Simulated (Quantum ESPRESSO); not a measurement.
# Magnetic state of CrTe from several starts, part 2 of 2

Wanted: the moments of CrTe and the energy of each order that was tried.

Quantum ESPRESSO 7.5; PBEsol; plane waves with GBRV 1.5 PBEsol potentials, no spin-orbit coupling.

So far, absolute magnetization (μB): step 2 (run 1 (ferro ++)) 7.65; step 3 (antiferromagnetic, Kohn–Sham states 28, start moments [3.0 …) 7.09.

## (4) Run 3, typed as antiferro q=(0,0,1/2) +−+−

The cell is doubled to 8 atoms to hold this order. The wavevector q is in fractions of the reciprocal vectors of the crystal's primitive cell, as the cells of these inputs are built from it; moments change sign between cells as cos(2π q·R).

Contents of pw.in:

```
&CONTROL
  calculation = 'scf'
  prefix = 'pwscf'
  outdir = './tmp'
  pseudo_dir = './pseudo'
  disk_io = 'nowf'
/
&SYSTEM
  ibrav = 0
  celldm(1) = 8
  nat = 8
  ntyp = 3
  ecutwfc = 40
  ecutrho = 280
  nbnd = 52
  occupations = 'smearing'
  smearing = 'fd'
  degauss = 0.00367493
  nspin = 2
  starting_magnetization(1) = 0.2143
  starting_magnetization(2) = -0.2143
  starting_magnetization(3) = 0
/
&ELECTRONS
  conv_thr = 1.6d-08
  electron_maxstep = 150
  mixing_beta = 0.3
/
ATOMIC_SPECIES
Cr1    51.9961 cr_pbesol_v1.5.uspp.F.UPF
Cr2    51.9961 cr_pbesol_v1.5.uspp.F.UPF
Te    127.6000 te_pbesol_v1.uspp.F.UPF
CELL_PARAMETERS alat
   0.9403749627669    0.0000000000000    0.0000000000000
  -0.4701874813834    0.8143886068470    0.0000000000000
   0.0000000000000    0.0000000000000    2.9342722400127
ATOMIC_POSITIONS crystal
Cr1     0.0000000000    0.0000000000    0.0000000000
Cr2     0.0000000000    0.0000000000    0.5000000000
Cr1     0.0000000000    0.0000000000    0.2500000000
Cr2     0.0000000000    0.0000000000    0.7500000000
Te      0.3333333333    0.6666666667    0.1250000000
Te      0.3333333333    0.6666666667    0.6250000000
Te      0.6666666667    0.3333333333    0.3750000000
Te      0.6666666667    0.3333333333    0.8750000000
K_POINTS automatic
6 6 3 0 0 0
```

Run with:

```sh
OMP_NUM_THREADS=1 mpirun -n 4 pw.x -nk 4 -in pw.in > pw.out
```

What it wrote:

```text
     [... lines left out ...]
Program PWSCF v.7.5 starts
     [... lines left out ...]
     number of atoms/cell      =            8
     [... lines left out ...]
     number of electrons       =        80.00
     number of Kohn-Sham states=           52
     kinetic-energy cutoff     =      40.0000  Ry
     charge density cutoff     =     280.0000  Ry
     scf convergence threshold =      1.6E-08
     [... lines left out ...]
     12 Sym. Ops. (no inversion) found ( 6 have fractional translation)
     [... lines left out ...]
     number of k points=    14  Fermi-Dirac smearing, width (Ry)=  0.0037
     [... lines left out ...]
     iteration # 15     ecut=    40.00 Ry     beta= 0.30
     [... lines left out ...]
     Magnetic moment per site  (integrated on atomic sphere of radius R)
     atom   1 (R=0.270)  charge= 12.6102  magn=  3.2570
     atom   2 (R=0.270)  charge= 12.6102  magn= -3.2570
     atom   3 (R=0.270)  charge= 12.6102  magn=  3.2570
     atom   4 (R=0.270)  charge= 12.6102  magn= -3.2570
     atom   5 (R=0.270)  charge=  3.4064  magn= -0.0865
     atom   6 (R=0.270)  charge=  3.4064  magn=  0.0865
     atom   7 (R=0.270)  charge=  3.4175  magn= -0.0000
     atom   8 (R=0.270)  charge=  3.4175  magn= -0.0000
     [... lines left out ...]
     the Fermi energy is    10.9831 ev
!    total energy              =    -807.26616285 Ry
     estimated scf accuracy    <          2.5E-09 Ry
     smearing contrib. (-TS)   =      -0.00267282 Ry
     [... lines left out ...]
     total magnetization       =     0.00 Bohr mag/cell
     absolute magnetization    =    14.65 Bohr mag/cell
     convergence has been achieved in  15 iterations
```

Run time: 67 s. Hardware: 4 MPI ranks of Intel Xeon Platinum 8488C (Sapphire Rapids), shared host; peak memory 1 GiB.

Spin moment in the atom's sphere by atom:

```csv
atom,spin moment in the atom's sphere (μB)
Cr1,3.26
Cr2,-3.26
Cr3,3.26
Cr4,-3.26
Te5,-0.09
Te6,0.09
Te7,0.00
Te8,0.00
```

Read from the output:

```
smearing term TS       : 0.03637 eV
magnetization          : 0 μB
absolute magnetization : 14.65 μB
final state            : antiferromagnetic
```

## (5) Run 4, typed as no spin polarisation

Contents of pw.in:

```
&CONTROL
  calculation = 'scf'
  prefix = 'pwscf'
  outdir = './tmp'
  pseudo_dir = './pseudo'
  disk_io = 'nowf'
/
&SYSTEM
  ibrav = 0
  celldm(1) = 8
  nat = 4
  ntyp = 2
  ecutwfc = 40
  ecutrho = 280
  nbnd = 28
  occupations = 'smearing'
  smearing = 'fd'
  degauss = 0.00367493
/
&ELECTRONS
  conv_thr = 8d-09
  electron_maxstep = 150
  mixing_beta = 0.3
/
ATOMIC_SPECIES
Cr     51.9961 cr_pbesol_v1.5.uspp.F.UPF
Te    127.6000 te_pbesol_v1.uspp.F.UPF
CELL_PARAMETERS alat
   0.9403749627669    0.0000000000000    0.0000000000000
  -0.4701874813834    0.8143886068470    0.0000000000000
   0.0000000000000    0.0000000000000    1.4671361200063
ATOMIC_POSITIONS crystal
Cr      0.0000000000    0.0000000000    0.0000000000
Cr      0.0000000000    0.0000000000    0.5000000000
Te      0.3333333333    0.6666666667    0.2500000000
Te      0.6666666667    0.3333333333    0.7500000000
K_POINTS automatic
6 6 6 0 0 0
```

What it wrote:

```text
     [... lines left out ...]
Program PWSCF v.7.5 starts
     [... lines left out ...]
     number of atoms/cell      =            4
     [... lines left out ...]
     number of electrons       =        40.00
     number of Kohn-Sham states=           28
     kinetic-energy cutoff     =      40.0000  Ry
     charge density cutoff     =     280.0000  Ry
     scf convergence threshold =      8.0E-09
     [... lines left out ...]
     24 Sym. Ops., with inversion, found (12 have fractional translation)
     [... lines left out ...]
     number of k points=    28  Fermi-Dirac smearing, width (Ry)=  0.0037
     [... lines left out ...]
     iteration # 12     ecut=    40.00 Ry     beta= 0.30
     [... lines left out ...]
     the Fermi energy is    10.6939 ev
!    total energy              =    -403.48649344 Ry
     estimated scf accuracy    <          1.6E-09 Ry
     smearing contrib. (-TS)   =      -0.00810960 Ry
     [... lines left out ...]
     convergence has been achieved in  12 iterations
```

Wall time 13 s (4 MPI ranks); peak memory 0.45 GiB; 49 s of CPU time.

This step gave:

- smearing term TS: 0.1103 eV
- final state: non-magnetic (no spin polarisation)

## (6) Energies of the orders

An order is kept where moments of 0.15 μB or more survive with the typed signs; meshes match where a doubled cell samples the same k points as the first cell.

Orders:

```csv
start,final state,typed order kept,energy over the lowest (meV a seeded atom),largest site moment (μB),net moment (μB a cell of the first run),mesh matched,CPU time (s)
ferro ++,ferromagnetic,yes,0,3.369,7.223,yes,101.6
antiferro +-,antiferromagnetic,yes,45.44,3.186,0,yes,138
"antiferro q=(0,0,1/2) +-+-",antiferromagnetic,yes,5.007,3.257,0,yes,265.1
no spin polarisation,non-magnetic,-,1002,0,0,yes,49.33
```

## (7) Couplings from the energies

E = −Σ J e·e over ordered pairs of unit vectors, so each pair counts twice. As many shells are taken as there are differences of energy, so the couplings are solved for and no residual tests the model; further shells are folded in, and shells whose pairs keep their relative signs in all orders cancel and are not probed. Couplings from the energies:

```csv
pair,distance (Å),neighbours an atom,J (meV)
Cr-Cr,3.106,2,11.36
Cr-Cr,6.211,2,-4.428
```

## (8) Summary of results

| Quantity | Value |
| --- | --- |
| lowest state found | ferromagnetic (from ferro ++) |
| largest site moment | 3.37 μB |
| next state with moments | antiferromagnetic, 5.01 meV a seeded atom higher |
| state without moments | 1002 meV a seeded atom higher |
| J of the weightiest shell (Cr-Cr, 3.11 Å; E = −Σ J e·e, ordered pairs) | 11.4 meV |

**Reading.** Forming the moments gains more than four times the spread of the orders, as local moments do. The largest moment changes by 5.4 % between the kept orders, a modest change. Only these 4 starts were compared; other wavevectors, canted and longer-period orders were not.

[Logs and program files are shortened in this print: banners, set-up blocks, solver, clock and traceback lines can be left out without a mark of their own.]

[Logs are printed without paths, hosts, clocks, repeated set-up lines and the standing remarks that a program may print on its own settings, such as how far it seeks lower states.]

[Hosts, paths, dates, database ids (printed as entryN), source tags and the programs' standing remarks are cut or masked in the printed files.]

[Where a cell is said to come from a database of computed structures, the database is the Materials Project.]
